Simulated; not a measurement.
# The self-interstitial F_i (6-fold void) in K2TiF6 (P-3m1) at charge −1, part 2 of 2

Wanted: the geometry of F_i (6-fold void) at charge −1 in K2TiF6 (P-3m1), and the states that it brings. We take a cell of 54 host atoms with 1 F put in.

Plane-wave PAW DFT, PBEsol; relaxation and single points of a defect supercell at fixed charge in a uniform background.

So far: The starting structure; Relaxation, PBEsol.

## (3) Levels and charges at this geometry

Level of this step: plane-wave PAW DFT, PBEsol; single point of a charged defect supercell on the structure relaxed with PBEsol.

Defect states can disperse in a cell of this size, so the energy is taken again at a 2×2×2 shifted mesh, on the relaxed structure. This run also reports how far each state near the gap is spread.

The sampling is now a 2×2×2 shifted mesh.

Input file qm1.point/input.yaml:

```yaml
crystal:
  checkpoint: "../qm1.relax.run"
  host: checkpoint
total_charge: -1
basis:
  ecutwfc: 420
  xc_grid: 2
hamiltonian:
  xc: pbesol
kpoints:
  mp_grid: { grid: [2, 2, 2], shift: [0.5, 0.5, 0.5] }
scf:
  occupations: { method: fermi_dirac, width: 0.01 }
  max_iter: 100
output:
  forces: true
  eigenvalues: true
  charged_corrections:
    epsilon: [2.35, 2.35, 2.3]
    static_epsilon: [9.46, 9.46, 10.69]
    defect_position: [0.0, 1.0, 0.25]
  eigenstates: { localisation: true }
  populations: true
  band_densities: [{ bands: [v1, v1] }, { bands: [c1, c1] }]
  write_density: true
  write_potential: true
  volumetric_format: npy
  elf: true
checkpoint:
  read: "../qm1.relax.run"
  write: "../qm1.point.run"
  compress: false
  write_wavefunctions: false
  write_every: 100000
```

Command:

```bash
$ dft run input.yaml --threads 4 --pin off --max-ram 7536MiB --backend cpu --events-out ev --progress --plain --runs-dir out
```

Numbers of over 12 decimals in the logs are rounded to 6 here.

The program printed:

```text
[...]
crystal.checkpoint: the structure is that of <dir>, a `relax` run, at its step 25: its result, under pbesol at a charge of -1 e; 55 atoms read, 0 with a starting moment; crystal.structure_sha256 for this input is
[...]
Crystal: 55 atoms, lattice volume = 785.695 Å³
Basis set: ecut = 420 eV, 15427 PW (Γ), exchange–correlation on 144×144×128 points (8 copies of the dense FFT grid, shifted against one another)
Bands: 275, of which v1, the nominal top of the filled ones, is band 220 counted from 1 (219 counted from 0)
Symmetry: 1 space group operations
[...]
k-points: 4 of 8 (time reversal used)
[...]
Stability of the state it starts from, as read at its close in the unpolarized treatment: not read negative (Ritz values of 1 − χ₀K, real part plus size of imaginary part, from 1.0 to 1.1, by its mixing steps under no symmetry)
[...]
iter 1 solved again at ethr=1.41e-8 eV; its pass at ethr=3.10e-3 eV (dr2=6.22e-5 eV) is discarded
[...]
SCF iter   4: F=-62721.415834 eV  HF=-62721.415834 eV  |F-HF|=3.14e-9  |Δ(HF+E_count)|=   7.46e-8  Δρ=1.79e-6  dr2=2.43e-8  ethr=2.27e-11  ⟨swp⟩=7.5  Hψ=5925  notcnv=0
SCF 1 converged in 4 iterations: F = -62721.415834 eV  dr2 = 2.43e-8
[...]
SCF converged after 4 iterations
Free energy (F): -62721.415834 eV
[...]
Internal energy: -62721.415834 eV  (E = F + TS)
E sigma→0 (E₀):  -62721.415834 eV
Fermi energy:    5.010624 eV
[...]
--- Forces (eV/Å), atoms counted from 1 ---
  atom   1  K     -0.00099932    -0.00003747    -0.00236482
  atom   2  K      0.00034542    -0.00105330    -0.00124624
  [... 1 atom left out ...]
  atom   4  K     -0.00266751     0.00191592    -0.00111937
  [... 2 atoms left out ...]
  atom   7  Ti    -0.00125249    -0.00326579     0.00868016
  [... 2 atoms left out ...]
  atom  10  F     -0.00323084    -0.00285542     0.00325691
  [... 2 atoms left out ...]
  atom  13  F      0.00558069    -0.00413432     0.00333005
  [... 4 atoms left out ...]
  atom  18  F     -0.00194997     0.00466806     0.00084461
  atom  19  F      0.00155151    -0.00121723    -0.00281287
  [... 4 atoms left out ...]
  atom  24  F      0.00322157     0.00168396     0.00030755
  atom  25  F     -0.00155349     0.00260792    -0.00450031
  [... 8 atoms left out ...]
  atom  34  Ti    -0.00363120    -0.00120894    -0.00365648
  [... 20 atoms left out ...]
  atom  55  F      0.00179949    -0.00025096     0.00437316
  max |Σ_I F_I| component: 2.08e-5 eV/Å
[...]
F Makov-Payne    = n/a  (the rows are of the electrons' constant alone; dft place-levels tells what screens the charge)
[...]
--- Band table (eV) ---
[...]
[... further k-points left out ...]
--- Löwdin populations: 55 sites ---
  site symbol       q [e]
     0      K      8.1819
     1      K      8.1818
  [... 1 atom left out ...]
     3      K      8.1800
  [... 2 atoms left out ...]
     6     Ti     10.4662
  [... 2 atoms left out ...]
     9      F      7.5126
  [... 2 atoms left out ...]
    12      F      7.5698
  [... 4 atoms left out ...]
    17      F      7.5698
    18      F      7.5004
  [... 4 atoms left out ...]
    23      F      7.4829
    24      F      7.5003
  [... 8 atoms left out ...]
    33     Ti     10.4465
  [... 20 atoms left out ...]
    54      F      7.5285
  spilling = 0.003132 (of n_electrons = 440.000000)
--- Band densities, each state counted as filled ---
  window                                       electrons  max residual (eV)  cut levels
  bands: [v1, v1]                               2.000000             1.7e-9           0
  bands: [c1, c1]                               2.000000             1.5e-4           0
```

It took 67 s on 4 threads of Arm Neoverse V1, shared host; peak memory 3.9 GiB.

Under PBEsol at a 2×2×2 shifted mesh the largest force component on this structure is 0.01 eV/Å.

From eigenstates.tsv, first k-point; energies on the run's zero. The participation number counts the atoms that a state is spread over, of 55; bands count from 0.

```csv
spin,band,energy (eV),occupation,participation,largest share on,share
both,214,2.187,2.00,3.4,F55,0.50
both,215,2.269,2.00,5.6,F46,0.28
both,216,2.274,2.00,3.3,F52,0.44
both,217,2.755,2.00,4.7,F52,0.28
both,218,2.762,2.00,5.0,F18,0.26
both,219,3.458,2.00,5.1,F55,0.24
both,220,6.562,0.00,3.4,Ti35,0.38
both,221,6.583,0.00,3.5,Ti36,0.38
both,222,6.597,0.00,3.5,Ti36,0.39
both,223,6.625,0.00,4.4,Ti36,0.33
both,224,6.635,0.00,4.5,Ti35,0.34
```

Under PBEsol at the first k-point of a 2×2×2 shifted mesh, the highest filled state is spread over 5 of 55 atoms, and the lowest empty one, 3.10 eV above it, is spread over 3 of 55 atoms.

Löwdin populations of the atoms near the centre, and their excess over far atoms of the same element, which can also hold differences between inequivalent host sites (the log counts sites from 0):

```csv
atom,distance from the centre (Å),electrons,excess
F55,1.27,7.529,0.033
F10,1.79,7.513,0.018
F25,2.06,7.500,0.005
F19,2.06,7.500,0.005
Ti34,2.08,10.447,-0.024
F18,2.52,7.570,0.075
F13,2.53,7.570,0.075
F24,2.54,7.483,-0.012
```

Smooth density of the highest filled band in the ac plane at fractional y = 0.000, through the centre, with atoms of K and Ti and F within 0.45 Å of it.

Ten steps, logarithmic in the rise over the least value, from '0' (0.00 Å⁻³) to '9' (0.29 Å⁻³), each cell a mean:
```
2222222222222222222222221122
2222222222222222222222221122
2222222222222222222222222222
2222222222222222222222222222
2222222222222222222222222222
2222222222222222222222222222
2222222222222222222222222222
2222222222222222222222222222
2212122222222222222222222222
1112022222222222222222222222
1122112222222222222222222222
2222222222222222222222222122
2212222222222222222222212222
1212222222222222222222122222
1222222222222222222222122222
1112222222222222222222226521
1111222222122222212222109901
1222222222222222222222223322
2222222222222222222222222222
2222222222222222222222221122
2222222222222222222222222222
2222222222222222222222222222
2222222222222222222222222222
2222222222222222222222222222
```
Columns run along a (9.9 Å), rows up along c (9.3 Å). Atoms in or near the plane, at fractional coordinates: K at (0.64, 0.37), K at (0.33, 0.14), Ti at (0.00, 0.97), F at (0.15, 0.36), F at (0.83, 0.05), K at (0.66, 0.84), K at (0.33, 0.65), Ti at (0.00, 0.47), F at (0.17, 0.89), F at (0.84, 0.60), F at (0.88, 0.31).

Smooth density of the lowest empty band in the ac plane at fractional y = 0.000, through the centre, with atoms of K and Ti and F within 0.45 Å of it.

Ten steps, logarithmic in the rise over the least value, from '0' (-0.11 × 1e-3 Å⁻³) to '9' (1.31 × 1e-3 Å⁻³), each cell a mean:
```
8754444444444444444444444568
7644444444444444454444444556
6544554444444444555554444445
5544444444444544455554444444
4444444444445555455544444444
4444444444455555545544444444
4444444554455555544544444444
5444445665544555545554455444
5544514666654455556554566555
6554534555554455556654686556
8554444454444555556555565568
9875445565434554444555444579
9975445566544554442555445699
9755555567655565555555534678
8755675557456666566555504546
6656775455457776567654456555
5555554444467776556644467764
4444444444566666545444455554
4444444455456665544444444444
4444444455545555444444444444
4444444555554444444444444444
5444445555554444444444454445
6544444554444444444444554456
7654444444444444444444554457
```
Columns run along a (9.9 Å), rows up along c (9.3 Å). Atoms in or near the plane, at fractional coordinates: K at (0.64, 0.37), K at (0.33, 0.14), Ti at (0.00, 0.97), F at (0.15, 0.36), F at (0.83, 0.05), K at (0.66, 0.84), K at (0.33, 0.65), Ti at (0.00, 0.47), F at (0.17, 0.89), F at (0.84, 0.60), F at (0.88, 0.31).

ELF in the ac plane at fractional y = 0.000, through the centre, with atoms of K and Ti and F within 0.45 Å of it. It is the smooth field of the valence electrons, not physical close to the nuclei.

Ten even steps from '0' (0.00) to '9' (0.86), each cell a mean:
```
0543787300000000034203786254
6636889720000001589851131036
3238769720000003899995000002
0048989610000005997897100000
0025785100000004998997100000
0000210146520002699983000000
0000002799983000135420133100
0000005998996000000002688620
0000005997996000000016988850
0000003999994000000027967840
5300000589851000000016988634
4620000023200000012102676355
1631331000000001588620121163
6536886200000005999971012246
3258798400000017987982167643
0288688400000017988982498884
1169996200000005999951596686
0036752135420001477620488985
0000101699973000001000146752
0000005998996000000000000000
0000006996996000000014665200
0000004999995000000038999720
5300001589962000000048858724
4630221023210000000038988546
```
Columns run along a (9.9 Å), rows up along c (9.3 Å). Atoms in or near the plane, at fractional coordinates: K at (0.64, 0.37), K at (0.33, 0.14), Ti at (0.00, 0.97), F at (0.15, 0.36), F at (0.83, 0.05), K at (0.66, 0.84), K at (0.33, 0.65), Ti at (0.00, 0.47), F at (0.17, 0.89), F at (0.84, 0.60), F at (0.88, 0.31).

From the caveats of place-levels on the PBEsol run of this state at a 2×2×2 shifted mesh, each cut to its opening words:

- charge −1: its alignment with the host at atomic sites is doubtful: the cell is too small to show whether the defect's potential has decayed: take a larger one
- charge −1: its displacements don't fall off away from the defect: farther atoms stand 0.091 Å off the host's places

## (4) Summary of results

| Quantity | Value |
| --- | --- |
| charge | −1 |
| total moment | none, the run has no spin polarisation |
| energy gained in the first finished relaxation of this state as set up | 6.21 eV, from the start as set up |
| largest displacement from the places given at the start | 1.28 Å |
| neighbours of F55 | Ti 1.93, F 2.27, F 2.27, K 2.45, F 2.47, F 2.70, F 2.71 Å |
| correction by place-levels, image charge and alignment (PBEsol) | 0.14 eV |
| highest filled state at the first k-point | spread over 5 of 55 atoms |
| lowest empty state at the first k-point | 3.10 eV above it, spread over 3 of 55 atoms |

**Reading.** At charge −1 the cell relaxes by 6.21 eV from its start (a figure that depends in part on that start) in its first finished relaxation; after the last one (PBEsol) atoms stand up to 1.28 Å from the places given at the start; at the first k-point the highest filled state is spread over 5 of 55 atoms and the lowest empty one lies 3.10 eV above it. place-levels (PBEsol) holds charge −1 at 0 μB, and puts (0/−1) at 1.66 eV above the valence top, with a gap of 5.01 eV. The energy fell by 6.214 eV from the randomly displaced start; against the sites as typed, F55 ends farthest off, by 1.28 Å, once the mean shift is taken out. F55 ends 1.27 Å from where it was put, so the defect's name tells the start alone. Against a neutral run at the same places, place-levels reads the difference in charge as narrow (1.45 Å where it is widest against the cell, wide from 1.48 Å); the carrier so read can be that of either run. What this leaves open: PBEsol makes the gap too small and tends to spread out bound carriers.

[Logs are printed without paths, hosts, clocks, repeated set-up lines and the standing remarks that a program may print on its own settings, such as how far it seeks lower states.]

[Hosts, paths, dates, database ids (printed as entryN), source tags and the programs' standing remarks are cut or masked in the printed files.]

[A defect's name tells the site on which it was built; relaxed atoms can leave that site.]

[For some hosts the program warned that the k-mesh of the response run may be too coarse for force constants and the static dielectric constant; such warnings are not shown here.]
